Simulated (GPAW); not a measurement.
# VO2: what the settings do to the optical spectrum

Settings are changed, step by step, from a base run on VO2. The cell comes from an older database entry, whose edges can differ from later determinations, mostly by under a per cent.

Main program and level: GPAW 26.7.0; DFT, PBE, plane-wave PAW (GPAW data sets), scalar-relativistic, RPA, optical limit.

## Step 1: Starting point

It takes space group P2/m (No. 10, monoclinic). The conventional cell has a = 4.506 Å, b = 2.899 Å, c = 4.617 Å, α = 90.00°, β = 91.79°, γ = 90.00°. V has 6 O at 1.82 to 1.99 Å nearest. V has 6 O at 1.81 to 2.06 Å nearest. Nearest to O lie 3 V at 1.81 to 1.99 Å. Nearest to O lie 3 V at 1.82 to 2.06 Å. Farther neighbours and most contacts between anions are not listed.

## Step 2: Ground state

First the ground state: is it a metal or has it a gap?

This step: DFT, PBE, plane-wave PAW (GPAW data sets), scalar-relativistic, ground state (GPAW 26.7.0).

Input file gs.py:

```python
from ase import Atoms
from ase.dft.bandgap import bandgap
from gpaw import GPAW, PW, FermiDirac

atoms = Atoms(['V', 'V', 'O', 'O', 'O', 'O'],
              cell=[[4.506000000000, 0.000000000000, 0.000000000000],
                    [0.000000000000, 2.899000000000, 0.000000000000],
                    [-0.144218051600, 0.000000000000, 4.614747030300]],
              scaled_positions=[[0.500000000000, 0.500000000000, 0.500000000000],
                                [0.000000000000, 0.000000000000, 0.000000000000],
                                [0.274000000000, 0.000000000000, 0.296000000000],
                                [0.726000000000, 0.000000000000, 0.704000000000],
                                [0.239000000000, 0.500000000000, 0.794000000000],
                                [0.761000000000, 0.500000000000, 0.206000000000]],
              pbc=[True, True, True])
atoms.set_initial_magnetic_moments([2.0, 2.0, 0.0, 0.0, 0.0, 0.0])
atoms.calc = GPAW(mode=PW(400), xc='PBE', kpts={'size': (5, 8, 5), 'gamma': True},
                  occupations=FermiDirac(0.05), maxiter=150, txt='gs.txt')
print('energy (eV)', atoms.get_potential_energy())
print('Fermi level (eV)', atoms.calc.get_fermi_level())
print('valence electrons', atoms.calc.get_number_of_electrons())
print('gap (eV)', bandgap(atoms.calc, output=None)[0])
print('direct gap (eV)', bandgap(atoms.calc, direct=True, output=None)[0])
print('moments', atoms.get_magnetic_moments().round(3).tolist())
atoms.calc.write('gs.gpw')
```

Launch:

```
> OMP_NUM_THREADS=1 python gs.py
```

Numbers of over 12 decimals in the logs are rounded to 6 here.

Output:

```text
__  _  _
 | _ |_)|_||  |
 |__||  | ||/\| - 26.7.0

Versions:
  Python: 3.12.14
  ASE:    3.29.0
  Numpy:  2.5.5
  Scipy:  1.18.1
  Libxc:  7.0.0

Input parameters:
  mode=PW(ecut=400.0),
  kpts=MonkhorstPack(size=(5, 8, 5), gamma=True),
  maxiter=150,
  occupations=Occupations(name='fermi-dirac', width=0.05, fixmagmom=False),
  xc=XC(name='PBE')

Diagonalizing LCAO Hamiltonian
Converting LCAO to pw mode

          O

[...]
|         34 |        13.809 |     0.000 |        14.109 |     0.000 |
|        ... |               |           |               |           |
|         36 |        16.929 |     0.000 |        17.221 |     0.000 |

No gap
No difference between direct/indirect transitions

--- standard output ---
energy (eV) -43.799954
Fermi level (eV) 6.652965
valence electrons 50.0
gap (eV) 0.0
direct gap (eV) 0.0
moments [0.967, 1.076, -0.037, -0.037, -0.042, -0.042]
[key lines of the parts left out:]
Converged in 14 steps
Free energy:     -43.811397
dipole moment: (-10.726192, -23.548440, -11.348266)  # |e|*Ang
```

It took 2.5 min on 1 thread of Arm Neoverse V1, shared host; peak memory 0.25 GiB.

This step gave:

```
energy       : -43.80 eV
Fermi energy : 6.653 eV
electrons    : 50
site moments : 0.967, 1.076, -0.037, -0.037, -0.042, -0.042 μB
```

There are states at the Fermi level within the smearing, so the occupations stay smeared and the carriers get a Drude term.

## Step 3: Bands for the response

The response needs many more empty bands than the density does.

This step: DFT, PBE, plane-wave PAW (GPAW data sets), scalar-relativistic, bands at fixed density (GPAW 26.7.0).

Input file nscf.py:

```python
from ase.dft.bandgap import bandgap
from gpaw import GPAW, FermiDirac

calc = GPAW('gs.gpw').fixed_density(kpts={'size': (8, 12, 8), 'gamma': True}, nbands=53, convergence={'bands': 47},
                                    occupations=FermiDirac(0.05), txt='nscf.txt')
print('gap (eV)', bandgap(calc, output=None)[0])
print('direct gap (eV)', bandgap(calc, direct=True, output=None)[0])
print('top band over the Fermi level (eV)', min(calc.get_eigenvalues(kpt=k)[46] for k in range(len(calc.get_ibz_k_points()))) - calc.get_fermi_level())
calc.write('full.gpw', mode='all')
```

Launch:

```
> OMP_NUM_THREADS=1 python nscf.py
```

Output:

```text
Diagonalizing LCAO Hamiltonian
Converting LCAO to pw mode
convergence criteria:
- Maximum integral of absolute [eigenst]ate change: 4e-08 eV^2 / valence electron
maximum number of iterations: 150

SCF iterations
|iter     |      energy | eigst |  dens |  magmom |
|iter:   1||             | +2.20 |       |  +1.9907|
|iter:   2||             | +1.20 |       |  +1.9907|
|iter:   3||             | +0.18 |       |  +1.9907|
[...]
|iter:   9||             | -6.14 |       |  +1.9907|
|iter:  10||             | -7.09 |       |  +1.9907|
|iter:  11||             | -7.79c|       |  +1.9907|
SCF steps: 11
  __  _  _
 | _ |_)|_||  |
 |__||  | ||/\| - 26.7.0

Versions:
  Python: 3.12.14
  ASE:    3.29.0
  Numpy:  2.5.5
  Scipy:  1.18.1
  Libxc:  7.0.0

Input parameters:
  mode=PW(ecut=400.0),
  convergence={'bands': 47},
  gpts=array([21, 14, 24]),
  kpts=MonkhorstPack(size=(8, 12, 8), gamma=True),
  maxiter=150,
  nbands=53,
  occupations=Occupations(name='fermi-dirac', width=0.05, fixmagmom=False),
  parallel={},
  xc=XC(name='PBE')

--- standard output ---
gap (eV) 0.0
direct gap (eV) 0.0
top band over the Fermi level (eV) 19.178658
```

Run time: 9.3 min. Hardware: 1 thread; peak memory 0.71 GiB.

## Step 4: Dielectric function, RPA

Local fields let the induced charge screen the field inside the cell, which as a rule lowers ε, most along directions where the density is uneven.

This step: DFT, PBE, plane-wave PAW (GPAW data sets), scalar-relativistic, RPA, optical limit (GPAW 26.7.0).

Input file df.py:

```python
from gpaw.response.df import DielectricFunction

df = DielectricFunction('full.gpw', frequencies={'type': 'nonlinear', 'domega0': 0.03, 'omega2': 8},
                        ecut=50,
                        eta=0.1,
                        nbands=47,
                        rate=0.05,
                        txt='df.txt')
for direction in ['x', 'y', 'z']:
    df.get_dielectric_function(xc='RPA', direction=direction, filename=f'df_{direction}.csv')
```

Launch:

```
> OMP_NUM_THREADS=1 python df.py
```

Output:

```text
Using integrator: PointIntegrator
NonLinearFrequencyDescriptor(from 0.000 to 89.957 eV, 531 points)
Nonperiodic BCs:  [False False False]
Using integrator: PointIntegrator
NonLinearFrequencyDescriptor(from 0.000 to 89.957 eV, 531 points)
Nonperiodic BCs:  [False False False]
Using integrator: PointIntegrator

Calculating chi0 body with:
    Ground state adapter containing:
    Number of spins: 2
    Number of kpoints: 768
    Number of irreducible kpoints: 238
    Number of completely occupied states: 24
    Number of partially occupied states: 29

[...]
Integral kind: spectral function wings

Calculating drude chi0 with:
    Number of frequency points:531
    Plasma frequency decay rate: 0.05 eV

    Ground state adapter containing:
    Number of spins: 2
    Number of kpoints: 768
    Number of irreducible kpoints: 238
    Number of completely occupied states: 24
    Number of partially occupied states: 29

Symmetries of q_c:
    Direct symmetries (Uq -> q): 4
    Indirect symmetries (TUq -> q): 0
In total 4 allowed symmetries.

238 groups of equivalent kpoints. 69.010417% reduction.

Integral kind: intraband
Plasma frequency:
[[2.69-0.j 0.  +0.j 0.5 -0.j]
 [0.  +0.j 1.92-0.j 0.  +0.j]
 [0.5 -0.j 0.  +0.j 2.56-0.j]]
```

Elapsed: 2.2 min, on 1 thread; peak memory 0.34 GiB.

Sum at mesh points, not converged in k. Table of Im ε by photon energy; read off at these points:

```csv
photon energy (eV),E ∥ x,E ∥ y,E ∥ z
0.50,19.5,13.4,20.1
1.00,6.58,9.44,6.55
1.50,3.46,3.66,3.30
2.00,2.51,1.65,2.66
2.50,4.52,3.87,4.40
3.00,8.81,6.34,10.1
3.10,9.00,6.50,10.1
3.50,7.74,5.25,8.32
4.00,8.00,5.41,8.50
4.50,7.28,5.76,7.78
5.00,5.94,4.24,6.40
5.50,5.08,4.23,5.41
6.00,4.62,5.63,4.99
6.50,4.34,6.40,4.49
6.76,4.38,7.55,4.50
7.00,4.35,6.87,4.57
7.50,3.61,5.90,3.67
8.00,2.90,4.45,2.95
8.50,2.31,2.47,2.33
9.00,1.64,1.72,1.69
9.50,1.21,1.07,1.21
10.00,0.934,0.621,0.949
10.50,0.827,0.785,0.864
11.00,0.864,0.681,0.974
11.50,0.865,0.590,1.03
12.00,1.10,0.523,1.02
12.50,1.16,0.680,1.10
13.00,1.18,1.03,1.09
13.50,1.21,1.02,1.14
14.00,1.27,0.977,1.19
14.50,1.29,1.37,1.20
```

The Im ε (E ∥ x) has a distinct peak at 3.10 eV. 

## Step 5: Fewer bands

The geometry of step 4 again, with the band count changed.

How many empty bands does the window need?

Edit df.py of step 4 so:

```diff
@@ -5,6 +5,6 @@
                         eta=0.1,
-                        nbands=47,
+                        nbands=32,
                         rate=0.05,
                         txt='df.txt')
-for direction in ['x', 'y', 'z']:
+for direction in ['x']:
     df.get_dielectric_function(xc='RPA', direction=direction, filename=f'df_{direction}.csv')
```

Launch:

```
> OMP_NUM_THREADS=1 python df.py
```

Output:

```text
Using integrator: PointIntegrator
NonLinearFrequencyDescriptor(from 0.000 to 70.275 eV, 506 points)
Nonperiodic BCs:  [False False False]
Using integrator: PointIntegrator
NonLinearFrequencyDescriptor(from 0.000 to 70.275 eV, 506 points)
Nonperiodic BCs:  [False False False]
Using integrator: PointIntegrator

Calculating chi0 body with:
    Ground state adapter containing:
    Number of spins: 2
    Number of kpoints: 768
    Number of irreducible kpoints: 238
    Number of completely occupied states: 24
    Number of partially occupied states: 29

[...]
Integral kind: spectral function wings

Calculating drude chi0 with:
    Number of frequency points:506
    Plasma frequency decay rate: 0.05 eV

    Ground state adapter containing:
    Number of spins: 2
    Number of kpoints: 768
    Number of irreducible kpoints: 238
    Number of completely occupied states: 24
    Number of partially occupied states: 29

Symmetries of q_c:
    Direct symmetries (Uq -> q): 4
    Indirect symmetries (TUq -> q): 0
In total 4 allowed symmetries.

238 groups of equivalent kpoints. 69.010417% reduction.

Integral kind: intraband
Plasma frequency:
[[2.69-0.j 0.  +0.j 0.5 -0.j]
 [0.  +0.j 1.92-0.j 0.  +0.j]
 [0.5 -0.j 0.  +0.j 2.56-0.j]]
```

Elapsed: 69 s, on 1 thread; peak memory 0.34 GiB.

The runs together. Table of Im ε by photon energy; read off at these points:

```csv
photon energy (eV),base run,fewer bands
0.50,19.5,19.5
1.00,6.58,6.53
1.50,3.46,3.42
2.00,2.51,2.48
2.50,4.52,4.44
3.00,8.81,8.64
3.10,9.00,8.79
3.50,7.74,7.31
4.00,8.00,7.11
4.50,7.28,6.46
5.00,5.94,5.44
5.50,5.08,4.83
6.00,4.62,4.26
6.50,4.34,3.57
7.00,4.35,3.08
7.50,3.61,2.08
8.00,2.90,1.19
8.50,2.31,-
9.00,1.64,-
9.50,1.21,-
10.00,0.934,-
10.50,0.827,-
11.00,0.864,-
11.50,0.865,-
12.00,1.10,-
12.50,1.16,-
13.00,1.18,-
13.50,1.21,-
14.00,1.27,-
14.50,1.29,-
```

The Im ε (base run) has a distinct peak at 3.10 eV. 

## Step 6: Coarser mesh, 6×8×6

The spectrum is a sum over the zone, so the mesh is the first thing to converge.

This step: DFT, PBE, plane-wave PAW (GPAW data sets), scalar-relativistic, bands at fixed density (GPAW 26.7.0).

Edit nscf.py of step 3 so:

```diff
@@ -3,3 +3,3 @@
 
-calc = GPAW('gs.gpw').fixed_density(kpts={'size': (8, 12, 8), 'gamma': True}, nbands=53, convergence={'bands': 47},
+calc = GPAW('gs.gpw').fixed_density(kpts={'size': (6, 8, 6), 'gamma': True}, nbands=53, convergence={'bands': 47},
                                     occupations=FermiDirac(0.05), txt='nscf.txt')
```

Launch:

```
> OMP_NUM_THREADS=1 python nscf.py
```

Output:

```text
Diagonalizing LCAO Hamiltonian
Converting LCAO to pw mode
convergence criteria:
- Maximum integral of absolute [eigenst]ate change: 4e-08 eV^2 / valence electron
maximum number of iterations: 150

SCF iterations
|iter     |      energy | eigst |  dens |  magmom |
|iter:   1||             | +2.20 |       |  +1.9907|
|iter:   2||             | +1.20 |       |  +1.9907|
|iter:   3||             | +0.18 |       |  +1.9907|
[...]
|iter:   9||             | -6.15 |       |  +1.9907|
|iter:  10||             | -7.15 |       |  +1.9907|
|iter:  11||             | -7.84c|       |  +1.9907|
SCF steps: 11
  __  _  _
 | _ |_)|_||  |
 |__||  | ||/\| - 26.7.0

Versions:
  Python: 3.12.14
  ASE:    3.29.0
  Numpy:  2.5.5
  Scipy:  1.18.1
  Libxc:  7.0.0

Input parameters:
  mode=PW(ecut=400.0),
  convergence={'bands': 47},
  gpts=array([21, 14, 24]),
  kpts=MonkhorstPack(size=(6, 8, 6), gamma=True),
  maxiter=150,
  nbands=53,
  occupations=Occupations(name='fermi-dirac', width=0.05, fixmagmom=False),
  parallel={},
  xc=XC(name='PBE')

--- standard output ---
gap (eV) 0.0
direct gap (eV) 0.0
top band over the Fermi level (eV) 19.171014
```

Elapsed: 3.9 min, on 1 thread; peak memory 0.39 GiB.

## Step 7: Dielectric function on the coarser mesh, 6×8×6

A change of the response mesh tests the sum over the zone.

This step: DFT, PBE, plane-wave PAW (GPAW data sets), scalar-relativistic, RPA, optical limit (GPAW 26.7.0).

Edit df.py of step 5 so:

```diff
@@ -5,3 +5,3 @@
                         eta=0.1,
-                        nbands=32,
+                        nbands=47,
                         rate=0.05,
```

Launch:

```
> OMP_NUM_THREADS=1 python df.py
```

Output:

```text
Using integrator: PointIntegrator
NonLinearFrequencyDescriptor(from 0.000 to 89.957 eV, 531 points)
Nonperiodic BCs:  [False False False]
Using integrator: PointIntegrator
NonLinearFrequencyDescriptor(from 0.000 to 89.957 eV, 531 points)
Nonperiodic BCs:  [False False False]
Using integrator: PointIntegrator

Calculating chi0 body with:
    Ground state adapter containing:
    Number of spins: 2
    Number of kpoints: 288
    Number of irreducible kpoints: 100
    Number of completely occupied states: 24
    Number of partially occupied states: 29

[...]
Integral kind: spectral function wings

Calculating drude chi0 with:
    Number of frequency points:531
    Plasma frequency decay rate: 0.05 eV

    Ground state adapter containing:
    Number of spins: 2
    Number of kpoints: 288
    Number of irreducible kpoints: 100
    Number of completely occupied states: 24
    Number of partially occupied states: 29

Symmetries of q_c:
    Direct symmetries (Uq -> q): 4
    Indirect symmetries (TUq -> q): 0
In total 4 allowed symmetries.

100 groups of equivalent kpoints. 65.277778% reduction.

Integral kind: intraband
Plasma frequency:
[[3.42+0.j 0.  +0.j 1.19-0.j]
 [0.  +0.j 1.71+0.j 0.  +0.j]
 [1.19-0.j 0.  +0.j 3.46-0.j]]
```

Run time: 55 s. Hardware: 1 thread; peak memory 0.3 GiB.

The sum runs over mesh points 0.27 Å⁻¹ apart with no interpolation, so peaks are partly noise of the mesh, and the Drude plasma energy, a sum over the Fermi surface, isn't converged.

The runs together. The Im ε by photon energy; read off at these points:

```csv
photon energy (eV),base run,"dielectric function on the coarser mesh, 6×8×6"
0.50,19.5,25.2
1.00,6.58,7.95
1.50,3.46,3.67
2.00,2.51,2.54
2.50,4.52,5.02
3.00,8.81,8.40
3.10,9.00,8.07
3.38,8.39,9.00
3.50,7.74,8.58
4.00,8.00,7.53
4.50,7.28,7.41
5.00,5.94,5.85
5.50,5.08,5.01
6.00,4.62,4.78
6.50,4.34,4.44
7.00,4.35,4.36
7.50,3.61,3.58
8.00,2.90,2.98
8.50,2.31,2.24
9.00,1.64,1.66
9.50,1.21,1.12
10.00,0.934,1.03
10.50,0.827,0.813
11.00,0.864,0.774
11.50,0.865,0.938
12.00,1.10,1.04
12.50,1.16,1.32
13.00,1.18,1.10
13.50,1.21,1.18
14.00,1.27,1.26
14.50,1.29,1.38
```

## Step 8: Summary of results

What this shows: The carriers' damping of 0.05 eV is typed, not computed; it shapes the response at the lowest energies. The magnetic state comes from one start and need not be the lowest. In this version of GPAW the matrix elements of the optical limit are incomplete, which can lower ε − 1 by up to a tenth where first-row anions or d states rule, and shift it by more in d metals. GPAW's carrier term has the form −ωp²/(ω + i·rate)², which damps like twice the rate and fails at low energy, so the curves leave the lowest energies out. In the base run the sum runs over mesh points 0.18 Å⁻¹ apart with no interpolation, so peaks are partly noise of the mesh, and the Drude plasma energy, a sum over the Fermi surface, isn't converged.

[Machine, clock and banner lines and Python warnings are left out of the logs.]

[Logs are printed without paths, hosts, clocks, repeated set-up lines and the standing remarks that a program may print on its own settings, such as how far it seeks lower states.]

[Hosts, paths, dates, database ids (printed as entryN), source tags and the programs' standing remarks are cut or masked in the printed files.]
